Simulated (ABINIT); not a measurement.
# Ta (Im-3m): phonons and their coupling to the electrons, part 5 of 5

Wanted: the coupling constant λ of Ta (Im-3m) at ambient pressure.

ABINIT 10.8.3; DFT PBEsol, scalar-relativistic, plane waves, PseudoDojo norm-conserving pseudopotentials.

So far, electron-phonon coupling constant: step 10 (coupling on the Fermi surface) 0.847. Also logarithmic mean frequency weighted by the coupling (K): step 10 159. The relaxed cell has a = 3.281 Å (conventional setting).

## (11) Electron-phonon sums

The same sum with Gaussians of 0.14 eV shows how far λ hangs on the way of summing.

Input file eph.abi:

```
# electron-phonon driver
optdriver 7
eph_task 1
getwfk_filepath "nscfo_WFK"
getddb_filepath "all_DDB"
getdvdb_filepath "all_DVDB"
ddb_ngqpt 4 4 4
eph_intmeth 1
eph_fsmear 0.005
eph_fsewin 0.15
symdynmat 0
dipdip 0
dipquad 0
quadquad 0
ph_ngqpt 12 12 12
ph_nqshift 1
ph_qshift 0.0 0.0 0.0
ph_intmeth 1
ph_smear 3.0 meV
ph_ndivsm 8
ph_nqpath 6
ph_qpath 
    0.0 0.0 0.0
    0.5 -0.5 0.5
    0.0 0.0 0.5
    0.0 0.0 0.0
    0.25 0.25 0.25
    0.5 -0.5 0.5
prtphdos 0

# basis, mesh and filling
ecut 25.0
ngkpt 24 24 24
nshiftk 1
shiftk 0.0 0.0 0.0
istwfk *1
occopt 7
tsmear 0.01
nband 12
nstep 100
diemac 1000000.0
prtebands 0
prtgsr 0

# cell and atoms
acell 3*1.0 Angstrom
rprim 
    -1.64047182 1.64047182 1.64047182
    1.64047182 -1.64047182 1.64047182
    1.64047182 1.64047182 -1.64047182
ntypat 1
znucl 73
natom 1
typat 1
xred 
    0.0 0.0 0.0
pp_dirpath "./pseudo"
pseudos "Ta.upf"
```

Command:

```sh
$ OMP_NUM_THREADS=1 mpirun -n 8 abinit eph.abi > eph.log
```

eph.abo, the main output file:

```text
[banners, grids, parts of the stress and lines that vanish by symmetry left out]
- input  file    -> eph.abi
- output file    -> eph.abo
- root for input  files -> ephi
- root for output files -> epho

 Symmetries : space group Im -3 m (#229); Bravais cI (body-center cubic)
================================================================================
 Values of the parameters that define the memory need of the present run
     intxc =       0    ionmov =       0      iscf =       7    lmnmax =       8
     lnmax =       8     mgfft =      27  mpssoang =       4    mqgrid =    3001
     natom =       1  nloc_mem =       1    nspden =       1   nspinor =       1
    nsppol =       1      nsym =      48    n1xccc =    2501    ntypat =       1
    occopt =       7   xclevel =       2
-    mband =          12        mffmem =           1         mkmem =          52
       mpw =         727          nfft =       19683          nkpt =         413
================================================================================
================================================================================

--------------------------------------------------------------------------------
------------- Echo of variables that govern the present computation ------------
--------------------------------------------------------------------------------
-
- outvars: echo of selected default values
-   iomode0 =  0 , fftalg0 =312 , wfoptalg0 =  0
-
- outvars: echo of global parameters not present in the input file
-  max_nthreads =    1
-
 -outvars: echo values of preprocessed input variables --------
            acell      1.8897261259E+00  1.8897261259E+00  1.8897261259E+00 Bohr
              amu      1.80947900E+02
        ddb_ngqpt        4    4    4
           dipdip           0
          dipquad           0
             ecut      2.50000000E+01 Hartree
       eph_fsewin      1.50000000E-01 Hartree
       eph_fsmear      5.00000000E-03 Hartree
      eph_intmeth           1
-          fftalg         312
           istwfk        1    0    0    0    0    0    0    0    0    0
                         0    0    1    0    0    0    0    0    0    0
                         0    0    0    0    0    0    0    0    0    0
                         0    0    0    0    0    0    0    0    0    0
                         0    0    0    0    0    0    0    0    0    0
                       outvar_i_n : Printing only first  50 k-points.
              ixc     -116133
              kpt      0.00000000E+00  0.00000000E+00  0.00000000E+00
                       4.16666667E-02  0.00000000E+00  0.00000000E+00
                       8.33333333E-02  0.00000000E+00  0.00000000E+00
                       1.25000000E-01  0.00000000E+00  0.00000000E+00
                       [...]
                       outvar_i_n : Printing only first  50 k-points.
         kptrlatt       24    0    0      0   24    0      0    0   24
          kptrlen      1.28866345E+02
P           mkmem          52
            natom           1
            nband          12
            ngfft          27      27      27
             nkpt         413
            nstep         100
             nsym          48
           ntypat           1
              occ      2.000000  2.000000  2.000000  2.000000  2.000000  2.000000
                       1.000000  0.000000  0.000000  0.000000  0.000000  0.000000
                       2.000000  2.000000  2.000000  2.000000  2.000000  2.000000
                       1.000000  0.000000  0.000000  0.000000  0.000000  0.000000
                       [...]
                       prtocc : prtvol=0, do not print more k-points.
           occopt           7
        optdriver           7
       ph_intmeth        1
        ph_ndivsm           8
         ph_ngqpt       12   12   12
        ph_nqpath           6
         ph_smear      1.10247967E-04 Hartree
        prtebands           0
           prtgsr           0
         prtphdos           0
         quadquad           0
            rprim     -1.6404718200E+00  1.6404718200E+00  1.6404718200E+00
                       1.6404718200E+00 -1.6404718200E+00  1.6404718200E+00
                       1.6404718200E+00  1.6404718200E+00 -1.6404718200E+00
          spgroup         229
        symdynmat        0
           symrel      1  0  0   0  1  0   0  0  1      -1  0  0   0 -1  0   0  0 -1
                      -1 -1 -1   0  0  1   0  1  0       1  1  1   0  0 -1   0 -1  0
                       0  1  0   1  0  0  -1 -1 -1       0 -1  0  -1  0  0   1  1  1
                       0  0  1  -1 -1 -1   1  0  0       0  0 -1   1  1  1  -1  0  0
                       [...]
            typat      1
              wtk        0.00007    0.00087    0.00087    0.00087    0.00087    0.00087
                         0.00087    0.00087    0.00087    0.00087    0.00087    0.00087
                         0.00043    0.00174    0.00347    0.00347    0.00347    0.00347
                         0.00347    0.00347    0.00347    0.00347    0.00347    0.00347
                       [...]
                       outvars : Printing only first  50 k-points.
            znucl       73.00000

================================================================================

 chkinp: Checking input parameters for consistency.

================================================================================
== DATASET  1 ==================================================================
-   mpi_nproc: 8, omp_nthreads: 1 (-1 if OMP is not activated)

--- !DatasetInfo
iteration_state: {dtset: 1, }
dimensions: {natom: 1, nkpt: 413, mband: 12, nsppol: 1, nspinor: 1, nspden: 1, mpw: 727, }
cutoff_energies: {ecut:  25.0, pawecutdg:  -1.0, }
electrons: {nelect:   1.30000000E+01, charge:   0.00000000E+00, occopt:   7.00000000E+00, tsmear:   1.00000000E-02, }
meta: {optdriver: 7, eph_task: 1, }
...

 mkfilename: getwfk from: nscfo_WFK

 mkfilename: getddb from: all_DDB

 mkfilename: getdvdb from: all_DVDB

- Reading GS states from WFK file: nscfo_WFK
- Reading DDB from file: all_DDB
- Reading DVDB from file: all_DVDB

  ==== Info on the Cryst% object ====
 Real(R)+Recip(G) space primitive vectors, cartesian coordinates (Bohr,Bohr^-1):
 R(1)= -3.1000425  3.1000425  3.1000425  G(1)=  0.0000000  0.1612881  0.1612881
 R(2)=  3.1000425 -3.1000425  3.1000425  G(2)=  0.1612881  0.0000000  0.1612881
 R(3)=  3.1000425  3.1000425 -3.1000425  G(3)=  0.1612881  0.1612881  0.0000000
 Unit cell volume ucvol=  1.1916890E+02 bohr^3
 Angles (23,13,12)=  1.09471221E+02  1.09471221E+02  1.09471221E+02 degrees
 Time-reversal symmetry is present
 Reduced atomic positions [iatom, xred, symbol]:
    1)    0.0000000  0.0000000  0.0000000  Ta

 DDB file with 8 blocks has been read.
- Cannot find dielectric tensor and Born effective charges in DDB file: all_DDB
 Values initialized with zeros.
- Cannot find quadrupole tensor in DDB file: all_DDB
 Values initialized with zeros.
       Homogeneous q point set in the B.Z.
 Grid q points  :       64
  1)   0.00000000E+00  0.00000000E+00  0.00000000E+00
  2)   2.50000000E-01  0.00000000E+00  0.00000000E+00
  3)   5.00000000E-01  0.00000000E+00  0.00000000E+00
  4)  -2.50000000E-01  0.00000000E+00  0.00000000E+00
  5)   0.00000000E+00  2.50000000E-01  0.00000000E+00
  6)   2.50000000E-01  2.50000000E-01  0.00000000E+00
  7)   5.00000000E-01  2.50000000E-01  0.00000000E+00
  8)  -2.50000000E-01  2.50000000E-01  0.00000000E+00
  9)   0.00000000E+00  5.00000000E-01  0.00000000E+00
 10)   2.50000000E-01  5.00000000E-01  0.00000000E+00
 11)   5.00000000E-01  5.00000000E-01  0.00000000E+00
 12)  -2.50000000E-01  5.00000000E-01  0.00000000E+00
 13)   0.00000000E+00 -2.50000000E-01  0.00000000E+00
 14)   2.50000000E-01 -2.50000000E-01  0.00000000E+00
[...]
58)   2.50000000E-01  5.00000000E-01 -2.50000000E-01
 59)   5.00000000E-01  5.00000000E-01 -2.50000000E-01
 60)  -2.50000000E-01  5.00000000E-01 -2.50000000E-01
 61)   0.00000000E+00 -2.50000000E-01 -2.50000000E-01
 62)   2.50000000E-01 -2.50000000E-01 -2.50000000E-01
 63)   5.00000000E-01 -2.50000000E-01 -2.50000000E-01
 64)  -2.50000000E-01 -2.50000000E-01 -2.50000000E-01

 The interatomic forces have been obtained

--- Pseudopotential description ------------------------------------------------
- pspini: atom type   1  psp file is ./pseudo/Ta.upf

   2.82201481E+02                                ecore*ucvol(ha*bohr**3)
--------------------------------------------------------------------------------

 Linear tetrahedron method.
 Mesh step:  10.0 (meV) with npts: 9538
 From emin: -58.6 to emax:  36.7 (eV)
 Number of k-points in the IBZ: 413
 Fermi level:   1.37223354E+01 (eV)
 Total electron DOS at Fermi level in states/eV:   1.30603170E+00
 Total number of electrons at eF:   13.0

- Writing electron DOS to file: epho_EDOS

 ==== Fermi surface info ====
 FS integration done with gaussian method and broadening:  0.1 (meV)
 Total number of k-points in the full mesh: 13824
 For spin: 1
    Number of BZ k-points close to the Fermi surface: 13824 [100.0 %]
    Maximum number of bands crossing the Fermi level: 6
    min band: 5
    Max band: 10

 q-point =    0.000000E+00    0.000000E+00    0.000000E+00
 Mode number    Frequency (Ha)  Linewidth (Ha)  Lambda(q,n)
    1        0.000000E+00    0.000000E+00    0.000000E+00
    2        0.000000E+00    0.000000E+00    0.000000E+00
    3        0.000000E+00    0.000000E+00    0.000000E+00

 q-point =    2.500000E-01    0.000000E+00    0.000000E+00
 Mode number    Frequency (Ha)  Linewidth (Ha)  Lambda(q,n)
    1        2.881204E-04    3.313555E-06    3.575130E-01
    2        3.450368E-04    2.432330E-06    1.829943E-01
    3        5.231821E-04    8.759165E-06    2.866175E-01

 q-point =    5.000000E-01    0.000000E+00    0.000000E+00
 Mode number    Frequency (Ha)  Linewidth (Ha)  Lambda(q,n)
    1        4.282310E-04    5.709041E-06    2.788385E-01
    2        6.531213E-04    6.423711E-06    1.348789E-01
    3        6.653654E-04    2.660354E-05    5.382261E-01

 q-point =    2.500000E-01    2.500000E-01    0.000000E+00
 Mode number    Frequency (Ha)  Linewidth (Ha)  Lambda(q,n)
    1        4.327936E-04    6.417452E-06    3.068645E-01
    2        4.829697E-04    9.102063E-06    3.494989E-01
    3        6.963751E-04    9.036825E-06    1.669072E-01

 q-point =    2.500000E-01    2.500000E-01    2.500000E-01
 Mode number    Frequency (Ha)  Linewidth (Ha)  Lambda(q,n)
    1        5.777051E-04    1.573215E-05    4.222031E-01
    2        5.777051E-04    1.573215E-05    4.222031E-01
[...]
q-point =   -2.500000E-01    2.500000E-01    2.500000E-01
 Mode number    Frequency (Ha)  Linewidth (Ha)  Lambda(q,n)
[...]
3        6.653315E-04    1.261130E-05    2.551699E-01

 q-point =    5.000000E-01    5.000000E-01    2.500000E-01
 Mode number    Frequency (Ha)  Linewidth (Ha)  Lambda(q,n)
    1        5.320477E-04    1.463093E-05    4.629315E-01
    2        6.765288E-04    1.302402E-05    2.548696E-01
    3        7.134659E-04    4.744972E-06    8.348972E-02

 q-point =    5.000000E-01    5.000000E-01    5.000000E-01
 Mode number    Frequency (Ha)  Linewidth (Ha)  Lambda(q,n)
    1        7.766982E-04    4.611213E-06    6.846306E-02
    2        7.766982E-04    4.611213E-06    6.846306E-02
    3        7.766982E-04    4.611212E-06    6.846304E-02

 lambda=   0.8388

== END DATASET(S) ==============================================================
================================================================================

 -outvars: echo values of variables after computation
            acell      1.8897261259E+00  1.8897261259E+00  1.8897261259E+00 Bohr
           etotal      0.0000000000E+00
            fcart      0.0000000000E+00  0.0000000000E+00  0.0000000000E+00
           strten      0.0000000000E+00  0.0000000000E+00  0.0000000000E+00
================================================================================
```

Elapsed: 1.9 min, on 8 MPI ranks of Arm Neoverse V1, shared host.

This step gave:

- electron-phonon coupling constant: 0.8388
- logarithmic mean frequency weighted by the coupling: 158.4 K

Couplings of single modes at the solved wavevectors; frequencies and widths converted from Hartree. Mode couplings:

| q (fractions) | mode | frequency (cm⁻¹) | lambda | linewidth (GHz) |
| --- | --- | --- | --- | --- |
| 0.25 0 0 | 1 | 63.2 | 0.3575 | 21.8 |
| 0.25 0 0 | 2 | 75.7 | 0.183 | 16 |
| 0.25 0 0 | 3 | 114.8 | 0.2866 | 57.63 |
| 0.5 0 0 | 1 | 94 | 0.2788 | 37.56 |
| 0.5 0 0 | 2 | 143.3 | 0.1349 | 42.27 |
| 0.5 0 0 | 3 | 146 | 0.5382 | 175 |
| 0.25 0.25 0 | 1 | 95 | 0.3069 | 42.22 |
| 0.25 0.25 0 | 2 | 106 | 0.3495 | 59.89 |
| 0.25 0.25 0 | 3 | 152.8 | 0.1669 | 59.46 |
| 0.25 0.25 0.25 | 1 | 126.8 | 0.4222 | 103.5 |
| 0.25 0.25 0.25 | 2 | 126.8 | 0.4222 | 103.5 |
| 0.25 0.25 0.25 | 3 | 126.8 | 0.4222 | 103.5 |
| -0.25 0.25 0.25 | 1 | 105.3 | 0.3671 | 62.09 |
| -0.25 0.25 0.25 | 2 | 105.3 | 0.3671 | 62.09 |
| -0.25 0.25 0.25 | 3 | 146 | 0.2552 | 82.98 |
| 0.5 0.5 0.25 | 1 | 116.8 | 0.4629 | 96.27 |
| 0.5 0.5 0.25 | 2 | 148.5 | 0.2549 | 85.69 |
| 0.5 0.5 0.25 | 3 | 156.6 | 0.0835 | 31.22 |
| 0.5 0.5 0.5 | 1 | 170.5 | 0.0685 | 30.34 |
| 0.5 0.5 0.5 | 2 | 170.5 | 0.0685 | 30.34 |
| 0.5 0.5 0.5 | 3 | 170.5 | 0.0685 | 30.34 |

ω_log is not in the output file: it is worked out here from the mode couplings with the weights of the stars. The run also writes an interpolated α²F; it is smeared by 3 meV, which distorts soft spectra, and is not used here.

λ sums to 0.84 on the q mesh, where the acoustic modes at Γ count as zero, against 0.85 by tetrahedra; the strongest single coupling, 0.54, is that of mode 3 at q = (0.5 0 0).

## (12) Coupling on the Fermi surface

The same sum with Gaussians of 0.27 eV shows how far λ hangs on the way of summing.

Edit eph.abi of step 11 so:

```diff
@@ -8,3 +8,3 @@
 eph_intmeth 1
-eph_fsmear 0.005
+eph_fsmear 0.01
 eph_fsewin 0.15
```

eph.abo, the main output file:

```text
[banners, grids, parts of the stress and lines that vanish by symmetry left out]
- input  file    -> eph.abi
- output file    -> eph.abo
- root for input  files -> ephi
[...]
Symmetries : space group Im -3 m (#229); Bravais cI (body-center cubic)
[...]
mpw =         727          nfft =       19683          nkpt =         413
[...]
== DATASET  1 ==================================================================
[...]
cutoff_energies: {ecut:  25.0, pawecutdg:  -1.0, }
[...]
Total number of k-points in the full mesh: 13824
[...]
lambda=   0.8961
[...]
fcart      0.0000000000E+00  0.0000000000E+00  0.0000000000E+00
           strten      0.0000000000E+00  0.0000000000E+00  0.0000000000E+00
================================================================================

[key lines of the parts left out:]
Fermi level:   1.37223354E+01 (eV)
```

It took 1.8 min on 8 MPI ranks; 15 min of CPU time.

Read from the output:

```
electron-phonon coupling constant                   : 0.8961
logarithmic mean frequency weighted by the coupling : 158.6 K
```

Couplings of single modes at the solved wavevectors; frequencies and widths converted from Hartree. Mode couplings:

| q (fractions) | mode | frequency (cm⁻¹) | lambda | linewidth (GHz) |
| --- | --- | --- | --- | --- |
| 0.25 0 0 | 1 | 63.2 | 0.3574 | 21.8 |
| 0.25 0 0 | 2 | 75.7 | 0.2207 | 19.3 |
| 0.25 0 0 | 3 | 114.8 | 0.2733 | 54.96 |
| 0.5 0 0 | 1 | 94 | 0.3573 | 48.13 |
| 0.5 0 0 | 2 | 143.3 | 0.1487 | 46.59 |
| 0.5 0 0 | 3 | 146 | 0.5392 | 175.3 |
| 0.25 0.25 0 | 1 | 95 | 0.3637 | 50.05 |
| 0.25 0.25 0 | 2 | 106 | 0.3777 | 64.72 |
| 0.25 0.25 0 | 3 | 152.8 | 0.2042 | 72.74 |
| 0.25 0.25 0.25 | 1 | 126.8 | 0.44 | 107.9 |
| 0.25 0.25 0.25 | 2 | 126.8 | 0.44 | 107.9 |
| 0.25 0.25 0.25 | 3 | 126.8 | 0.44 | 107.9 |
| -0.25 0.25 0.25 | 1 | 105.3 | 0.3372 | 57.03 |
| -0.25 0.25 0.25 | 2 | 105.3 | 0.3372 | 57.03 |
| -0.25 0.25 0.25 | 3 | 146 | 0.2353 | 76.53 |
| 0.5 0.5 0.25 | 1 | 116.8 | 0.4091 | 85.08 |
| 0.5 0.5 0.25 | 2 | 148.5 | 0.3069 | 103.2 |
| 0.5 0.5 0.25 | 3 | 156.6 | 0.0941 | 35.17 |
| 0.5 0.5 0.5 | 1 | 170.5 | 0.117 | 51.86 |
| 0.5 0.5 0.5 | 2 | 170.5 | 0.117 | 51.86 |
| 0.5 0.5 0.5 | 3 | 170.5 | 0.117 | 51.86 |

ω_log is not in the output file: it is worked out here from the mode couplings with the weights of the stars. The run also writes an interpolated α²F; it is smeared by 3 meV, which distorts soft spectra, and is not used here.

λ sums to 0.90 on the q mesh, where the acoustic modes at Γ count as zero, against 0.85 by tetrahedra; the strongest single coupling, 0.54, is that of mode 3 at q = (0.5 0 0).

## (13) The ways of summing compared

On a dense enough mesh, tetrahedra and narrow Gaussians give the same coupling.

λ by way of summing:

| Fermi-surface sums | lambda (q mesh) | ω_log (K) | CPU time (s) |
| --- | --- | --- | --- |
| tetrahedra | 0.8466 | 159.1 | 587.7 |
| Gaussian 0.005 Ha | 0.8388 | 158.4 | 900.2 |
| Gaussian 0.01 Ha | 0.8961 | 158.6 | 887 |

On the q mesh λ spans 0.84 to 0.90, so the totals agree within 7 %; the q mesh is not tested by this.

## (14) An estimate of Tc

The McMillan formula in Allen and Dynes' form turns λ and ω_log into an estimate; the Coulomb term μ* isn't computed, so a range is typed.

From lambda and omega_log of the tetrahedron sum on the q mesh; mu* is typed. Tc by μ*:

| mu* | Tc (K) |
| --- | --- |
| 0.1 | 8.33 |
| 0.13 | 6.86 |
| 0.16 | 5.48 |

With λ = 0.85 (the sum on the mesh) the estimate falls from 8.3 to 5.5 K over the range of μ*; Tc hangs exponentially on λ, whose q mesh was not tested.

## (15) Results

```
space group after relaxation                                       : Im-3m
volume per atom                                                    : 17.7 Å³
q mesh                                                             : 4×4×4
lowest mode on the q mesh (acoustic ones at the zone centre apart) : 63.3 cm⁻¹
zero-point energy per atom                                         : 21.6 meV
heat capacity at 300 K                                             : 24.3 J/(mol atoms K)
vibrational entropy at 300 K                                       : 41.1 J/(mol atoms K)
electron-phonon coupling constant                                  : 0.847
logarithmic mean frequency weighted by the coupling                : 159.1 K
density of states at the Fermi level                               : 1.31 states/eV/cell
imaginary modes on the q mesh                                      : none
```

What this shows: The electron-phonon coupling of Ta (Im-3m) is intermediate, λ = 0.85 with ω_log = 159 K, which gives an estimated Tc of 6.9 K at μ* = 0.13; the meshes were not tested. Ta (Im-3m) is dynamically stable on the 4×4×4 mesh; its spectrum reaches 170 cm⁻¹. The base run prints -0.57 GPa, mostly the error of a finite basis; the relaxation, with a smoothed and higher cutoff, had brought the cell to rest. These are harmonic frequencies at zero temperature: anharmonic shifts and linewidths and thermal expansion are left out. Spin-orbit coupling is left out, which can matter for the heavy elements here. In a metal the frequencies hang on the k mesh and the smearing, most of all near Kohn anomalies.

[Host names and launcher messages were left out of these logs when they were recorded.]

[Logs are printed without paths, hosts, clocks, repeated set-up lines and the standing remarks that a program may print on its own settings, such as how far it seeks lower states.]

[Hosts, paths, dates, database ids (printed as entryN), source tags and the programs' standing remarks are cut or masked in the printed files.]
